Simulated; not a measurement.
# Charge state −2 of S_Cd in CdS (F-43m), part 2 of 2

Aim: the structure, spin and electronic states of S_Cd in CdS (F-43m) with charge −2. The model is a cell of 54 host atoms with 1 Cd taken out and 1 S put in.

Plane-wave PAW DFT, r2SCAN; relaxation and single points of a defect supercell at fixed charge in a uniform background.

So far. Step 2 (Relaxing the atoms, r2SCAN): Among the atoms that came to bonding distance: S28–S47 2.19 Å (from 2.55).

**3. Single point**

Level of this step: plane-wave PAW DFT, r2SCAN; single point of a charged defect supercell on the structure relaxed with r2SCAN; PAW set soft_1.

The relaxed structure is kept and the sampling changed to a 2×2×2 shifted mesh. This run also reports how far each state near the gap is spread.

The sampling is now a 2×2×2 shifted mesh.

File qm2.point/input.yaml:

```yaml
crystal:
  checkpoint: "../qm2.relax_smeared.run"
  host: checkpoint
total_charge: -2
basis:
  ecutwfc: 500
  xc_grid: 2
hamiltonian:
  xc: r2scan
  pseudopotentials: { kind: paw, paw: { folder: soft_1 } }
kpoints:
  mp_grid: { grid: [2, 2, 2], shift: [0.5, 0.5, 0.5] }
scf:
  occupations: { method: fermi_dirac, width: 0.01 }
  max_iter: 100
output:
  forces: true
  eigenvalues: true
  charged_corrections:
    epsilon: 6.49
    static_epsilon: 10.34
    defect_position: [0.666667, 0.333333, 0.666667]
  eigenstates: { localisation: true }
  populations: true
checkpoint:
  read: "../qm2.relax_smeared.run"
  write: "../qm2.point.run"
  compress: false
  write_wavefunctions: false
  write_every: 100000
```

Launch:

```sh
$ dft run input.yaml --threads 5 --pin off --max-ram 37683MiB --backend cuda --events-out ev --progress --plain --runs-dir out
```

Numbers of over 12 decimals in the logs are rounded to 6 here.

Output:

```text
[...]
crystal.checkpoint: the structure is that of <dir>, a `relax` run, at its step 21: its result, under r2scan at a charge of -2 e; 54 atoms read, 0 with a starting moment; crystal.structure_sha256 for this input is
[...]
GPU FFT provider: cuFFT
GPU libraries: cuBLAS 13.8.2, cuFFT 12.4.0, cuSOLVER 12.3.4
Crystal: 54 atoms, lattice volume = 1371.338 Å³
Basis set: ecut = 500 eV, 34717 PW (Γ), exchange–correlation on 192×192×192 points (8 copies of the dense FFT grid, shifted against one another)
Bands: 414, of which v1, the nominal top of the filled ones, is band 345 counted from 1 (344 counted from 0)
Symmetry: 1 space group operations
[...]
k-points: 4 of 8 (time reversal used)
[...]
Stability of the state it starts from, as read at its close in the unpolarized treatment: not read negative (Ritz values of 1 − χ₀K, real part plus size of imaginary part, from 0.99 to 1.1, by its mixing steps under no symmetry)
[...]
GPU buffer pool allocated for 884736 grid points (all kernels)
[...]
SCF iter   7: F=-240362.176539 eV  HF=-240362.176539 eV  |F-HF|=2.19e-8  |Δ(HF+E_count)|=   5.36e-8  Δρ=2.02e-6  dr2=7.07e-8  dr2_τ=4.50e-9  ethr=1.45e-11  ⟨swp⟩=11.2  Hψ=10108  notcnv=0
SCF 1 converged in 7 iterations: F = -240362.176539 eV  dr2 = 7.07e-8
[...]
SCF converged after 7 iterations
Free energy (F): -240362.176539 eV
[...]
Internal energy: -240362.176539 eV  (E = F + TS)
E sigma→0 (E₀):  -240362.176539 eV
Fermi energy:    7.584393 eV
[...]
--- Forces (eV/Å), atoms counted from 1 ---
  atom   1  Cd     0.02432993     0.01985811     0.02276635
  atom   2  S     -0.00937007    -0.03998367    -0.00661901
  [... 2 atoms left out ...]
  atom   5  Cd     0.02969250     0.01973435    -0.00247971
  [... 16 atoms left out ...]
  atom  22  S     -0.04012317    -0.04125179    -0.04059728
  [... 1 atom left out ...]
  atom  24  S     -0.01716025    -0.00641078     0.01402267
  [... 3 atoms left out ...]
  atom  28  S     -0.17709090     0.18034805     0.03946441
  [... 11 atoms left out ...]
  atom  40  S     -0.09717297     0.09391519    -0.01821704
  [... 2 atoms left out ...]
  atom  43  Cd     0.01260072     0.01311327     0.02409838
  [... 1 atom left out ...]
  atom  45  Cd     0.02991440     0.03483835     0.03257516
  [... 1 atom left out ...]
  atom  47  S      0.22714679    -0.16697596    -0.00034808
  [... 3 atoms left out ...]
  atom  51  Cd     0.01484004    -0.00513481     0.03605230
  [... 1 atom left out ...]
  atom  53  Cd    -0.00569965     0.01278225    -0.00024064
  [... 1 atom left out ...]
  max |Σ_I F_I| component: 2.17e-3 eV/Å
--- Charged-cell corrections in eV (Makov–Payne, q = -2.000 e, ε = 6.490 of the electrons, 10.340 with the ions) ---
[...]
E_corr1          = +1.153618  (monopole, q²α_M/2εL)
  F Makov-Payne    = n/a  (the rows are of the electrons' constant alone; dft place-levels tells what screens the charge)
[...]
--- Band table (eV) ---
[...]
[... further k-points left out ...]
--- Löwdin populations: 54 sites ---
  site symbol       q [e]
     0     Cd     18.7165
     1      S      7.1280
  [... 2 atoms left out ...]
     4     Cd     18.7196
  [... 16 atoms left out ...]
    21      S      7.0375
  [... 1 atom left out ...]
    23      S      7.0494
  [... 3 atoms left out ...]
    27      S      6.7028
  [... 11 atoms left out ...]
    39      S      7.0123
  [... 2 atoms left out ...]
    42     Cd     18.7238
  [... 1 atom left out ...]
    44     Cd     18.7257
  [... 1 atom left out ...]
    46      S      6.5445
  [... 3 atoms left out ...]
    50     Cd     18.6901
  [... 1 atom left out ...]
    52     Cd     18.6879
  [... 1 atom left out ...]
  spilling = 0.007455 (of n_electrons = 690.000000)
```

The job ended after 14 s (1 × NVIDIA H100 80GB HBM3 with 5 threads of AMD EPYC 7R13 (Zen 3), shared host; peak memory 2.9 GiB).

In the SCF lines HF is the Harris–Foulkes energy and dr2 the Hartree energy of the density residual, in eV; the loop may stop once dr2 is under the threshold and the program's other checks hold. Hψ counts applications of the Hamiltonian.

Under r2SCAN at a 2×2×2 shifted mesh the largest force component on this structure is 0.23 eV/Å, so it isn't at rest in these settings.

From eigenstates.tsv, first k-point; energies on the run's zero. The participation number counts the atoms that a state is spread over, of 54; bands count from 0.

| spin | band | energy (eV) | occupation | participation | largest share on | share |
| --- | --- | --- | --- | --- | --- | --- |
| both | 339 | 5.881 | 2.00 | 24.8 | S40 | 0.10 |
| both | 340 | 5.987 | 2.00 | 11.4 | S22 | 0.26 |
| both | 341 | 6.089 | 2.00 | 22.8 | S22 | 0.13 |
| both | 342 | 6.261 | 2.00 | 9.5 | S24 | 0.27 |
| both | 343 | 6.740 | 2.00 | 3.8 | S47 | 0.37 |
| both | 344 | 6.868 | 2.00 | 4.2 | S47 | 0.38 |
| both | 345 | 8.196 | 0.00 | 51.2 | Cd33 | 0.03 |
| both | 346 | 9.341 | 0.00 | 47.2 | Cd17 | 0.03 |
| both | 347 | 9.642 | 0.00 | 39.4 | Cd21 | 0.07 |
| both | 348 | 9.689 | 0.00 | 40.3 | Cd3 | 0.05 |
| both | 349 | 9.715 | 0.00 | 43.7 | Cd21 | 0.04 |

Under r2SCAN at the first k-point of a 2×2×2 shifted mesh, the highest filled state is spread over 4 of 54 atoms, and the lowest empty one, 1.33 eV above it, is spread over 51 of 54 atoms.

Löwdin populations of the atoms near the centre, and their excess over far atoms of the same element, which can also hold differences between inequivalent host sites (the log counts sites from 0):

| atom | distance from the centre (Å) | electrons | excess |
| --- | --- | --- | --- |
| S47 | 1.88 | 6.545 | -0.579 |
| S22 | 2.36 | 7.037 | -0.086 |
| S40 | 2.37 | 7.012 | -0.111 |
| S24 | 2.42 | 7.049 | -0.074 |
| S28 | 3.72 | 6.703 | -0.420 |
| Cd5 | 3.87 | 18.720 | 0.004 |
| Cd51 | 4.00 | 18.690 | -0.025 |
| Cd53 | 4.04 | 18.688 | -0.027 |

From the caveats of place-levels on the r2SCAN run of this state at a 2×2×2 shifted mesh, each cut to its opening words:

- charge −2: it parts from the run at its places by a charge that spreads by about 2.6 Å along one vector (1.8 Å or more is wide), by its potential at epsilon 6.49, taken [...]
- charge −2: its alignment with the host at atomic sites is doubtful: a part of the defect, S at [0.5002, 0.6958, 0.5712], stands 3.72 Å off the defect's place or the [...]
- charge −2: its alignment with the host at atomic sites is doubtful: the mean over the far sites moves by +0.1287 eV from their farther parts to their nearer, more than [...]

**4. What came out**

```yaml
charge: −2
total_moment: none, the run has no spin polarisation
energy_gained_in_the_first_finished_relaxation_of_this_state_as_set_up: 4.02 eV, from the randomly displaced start
largest_displacement_from_the_ideal_sites: 1.88 Å
neighbours_of_s47: S 2.19, Cd 2.58, Cd 2.62, S 2.98, S 3.65, S 3.72 Å
move_of_s47_off_its_site: 1.88 Å
highest_filled_state_at_the_first_k_point: spread over 4 of 54 atoms
lowest_empty_state_at_the_first_k_point: 1.33 eV above it, spread over 51 of 54 atoms
```

**Reading.** At charge −2 the cell relaxes by 4.02 eV from its start (a figure that depends in part on that start) in its first finished relaxation; after the last one (r2SCAN) atoms stand up to 1.88 Å from the ideal sites; at the first k-point the highest filled state is spread over 4 of 54 atoms and the lowest empty one lies 1.33 eV above it. place-levels (r2SCAN) holds charge −2 at 0 μB (lowest) and 2 μB (1.37 eV over the lowest), and puts (−1/−2) at 1.57 eV above the valence top, with a gap of 1.54 eV. The energy fell by 4.022 eV from the randomly displaced start; against the sites as typed, S47 ends farthest off, by 1.88 Å, once the mean shift is taken out. S47 ends 1.88 Å from where it was put, so the defect's name tells the start alone. Against a neutral run at the same places, place-levels reads the difference in charge as wide (2.56 Å where it is widest against the cell, wide from 1.76 Å); the carrier so read can be that of either run. Fixed occupations did not converge here, and a width of 0.01 eV did. What this leaves open: r2SCAN makes the gap too small and tends to spread out bound carriers; spin–orbit coupling, which can matter with heavy atoms, is left out; force components of up to 0.23 eV/Å remain in a run at the final settings.

[Logs are printed without paths, hosts, clocks, repeated set-up lines and the standing remarks that a program may print on its own settings, such as how far it seeks lower states.]

[Hosts, paths, dates, database ids (printed as entryN), source tags and the programs' standing remarks are cut or masked in the printed files.]

[A defect's name tells the site on which it was built; relaxed atoms can leave that site.]

[For some hosts the program warned that the k-mesh of the response run may be too coarse for force constants and the static dielectric constant; such warnings are not shown here.]
